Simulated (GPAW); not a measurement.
The Nb L₃ edge of atom 2 in NbRu (C2/m), with 4 Ru at 2.68 Å, 4 Nb at 2.85 Å, 4 Ru at 3.14 to 3.15 Å and 2 Nb at 3.27 Å (14-fold, site symmetry 2/m), was computed in 2 ways: excited-electron core hole (neutral cell) and no core hole. Program and functional: GPAW, LDA, Gaussian full width 1.66 eV up to 4 eV, rising linearly to 3.5 eV at 25 eV; cells of 2 and 8 atoms (the run without a hole in the smaller).

Each run is counted from its own lowest empty level or Fermi level and scaled to a mean of 1 over its first 20 eV.

| E (eV) | run 1 | run 2 |
| --- | --- | --- |
| -2.0 | 0.00 | 0.01 |
| -1.4 | 0.03 | 0.06 |
| -0.8 | 0.17 | 0.33 |
| -0.2 | 0.55 | 1.08 |
| 0.4 | 1.11 | 2.20 |
| 1.0 | 1.69 | 3.20 |
| 1.6 | 2.39 | 3.65 |
| 2.2 | 3.10 | 3.32 |
| 2.8 | 3.27 | 2.50 |
| 3.4 | 2.72 | 1.69 |
| 4.0 | 1.89 | 1.13 |
| 4.6 | 1.24 | 0.83 |
| 5.2 | 0.89 | 0.68 |
| 5.8 | 0.75 | 0.58 |
| 6.4 | 0.66 | 0.51 |
| 7.0 | 0.58 | 0.45 |
| 7.6 | 0.49 | 0.38 |
| 8.2 | 0.39 | 0.35 |
| 8.8 | 0.37 | 0.38 |
| 9.4 | 0.45 | 0.48 |
| 10.0 | 0.57 | 0.59 |
| 10.6 | 0.66 | 0.65 |
| 11.2 | 0.70 | 0.68 |
| 11.8 | 0.70 | 0.67 |
| 12.4 | 0.69 | 0.67 |
| 13.0 | 0.69 | 0.67 |
| 13.6 | 0.69 | 0.67 |
| 14.2 | 0.69 | 0.67 |
| 14.8 | 0.68 | 0.67 |
| 15.4 | 0.67 | 0.65 |
| 16.0 | 0.64 | 0.62 |
| 16.6 | 0.61 | 0.59 |
| 17.2 | 0.59 | 0.58 |
| 17.8 | 0.59 | 0.58 |
| 18.4 | 0.61 | 0.59 |
| 19.0 | 0.63 | 0.60 |
| 19.6 | 0.62 | 0.58 |
| 20.2 | 0.59 | 0.53 |
| 20.8 | 0.53 | 0.48 |
| 21.4 | 0.48 | 0.45 |
| 22.0 | 0.45 | 0.43 |
| 22.6 | 0.44 | 0.45 |
| 23.2 | 0.46 | 0.47 |
| 23.8 | 0.48 | 0.49 |
| 24.4 | 0.50 | 0.51 |
| 25.0 | 0.52 | 0.52 |
| 25.6 | 0.53 | 0.52 |
| 26.2 | 0.53 | 0.52 |
| 26.8 | 0.53 | 0.52 |
| 27.4 | 0.53 | 0.52 |
| 28.0 | 0.53 | 0.53 |
| 28.6 | 0.53 | 0.53 |
| 29.2 | 0.53 | 0.53 |
| 29.8 | 0.53 | 0.53 |
| 30.4 | 0.53 | 0.53 |
| 31.0 | 0.54 | 0.54 |
| 31.6 | 0.55 | 0.55 |

Question: Which run is which?

Run 1: no core hole (area from −2 to 6 eV 11.8, main maxima 2.6 eV (3.30) and 11.4 eV (0.70)). Run 2: excited-electron core hole (neutral cell) (area from −2 to 6 eV 12.7, main maxima 1.6 eV (3.65) and 11.4 eV (0.68)). With each curve scaled to its own mean, the area from −2 to 6 eV with the hole is 12.7 against 11.8, and the centre of weight from −1 to 20 eV moves by -0.6 eV (first and strongest maxima below 20 eV: 2.6 eV (3.30) and 11.4 eV (0.70) without the hole, 1.6 eV (3.65) and 11.4 eV (0.68) with it); the shape changes all the same, by 37 % r.m.s.

What the underlying runs cost (GPAW, LDA, NbRu, cutoff 430 eV), all on 2 MPI ranks of Arm Neoverse N1, shared host:

| run | atoms | k-mesh | spectrum's k-mesh | empty bands | core hole | wall time |
| --- | --- | --- | --- | --- | --- | --- |
| SCF | 2 | 9×9×6 | – | – | – | 32 s |
| core-level spectrum | 2 | 13×13×8 | 10×10×6 | 33 | – | 3.2 min |
| core-level spectrum | 8 | 6×6×6 | 6×6×6 | 120 | XCH | 21 min |

[Hosts, paths, dates, database ids (printed as entryN), source tags and the programs' standing remarks are cut or masked in the printed files.]

[Lists of maxima count a maximum above −3 eV only where it reaches 4 % of the highest in the window and stands out from its surroundings by 2 % of it (1.5 % where it reaches 55 %); shoulders and weaker maxima are passed over, and of the rest the first, up to two pre-edge ones and the few strongest are named.]
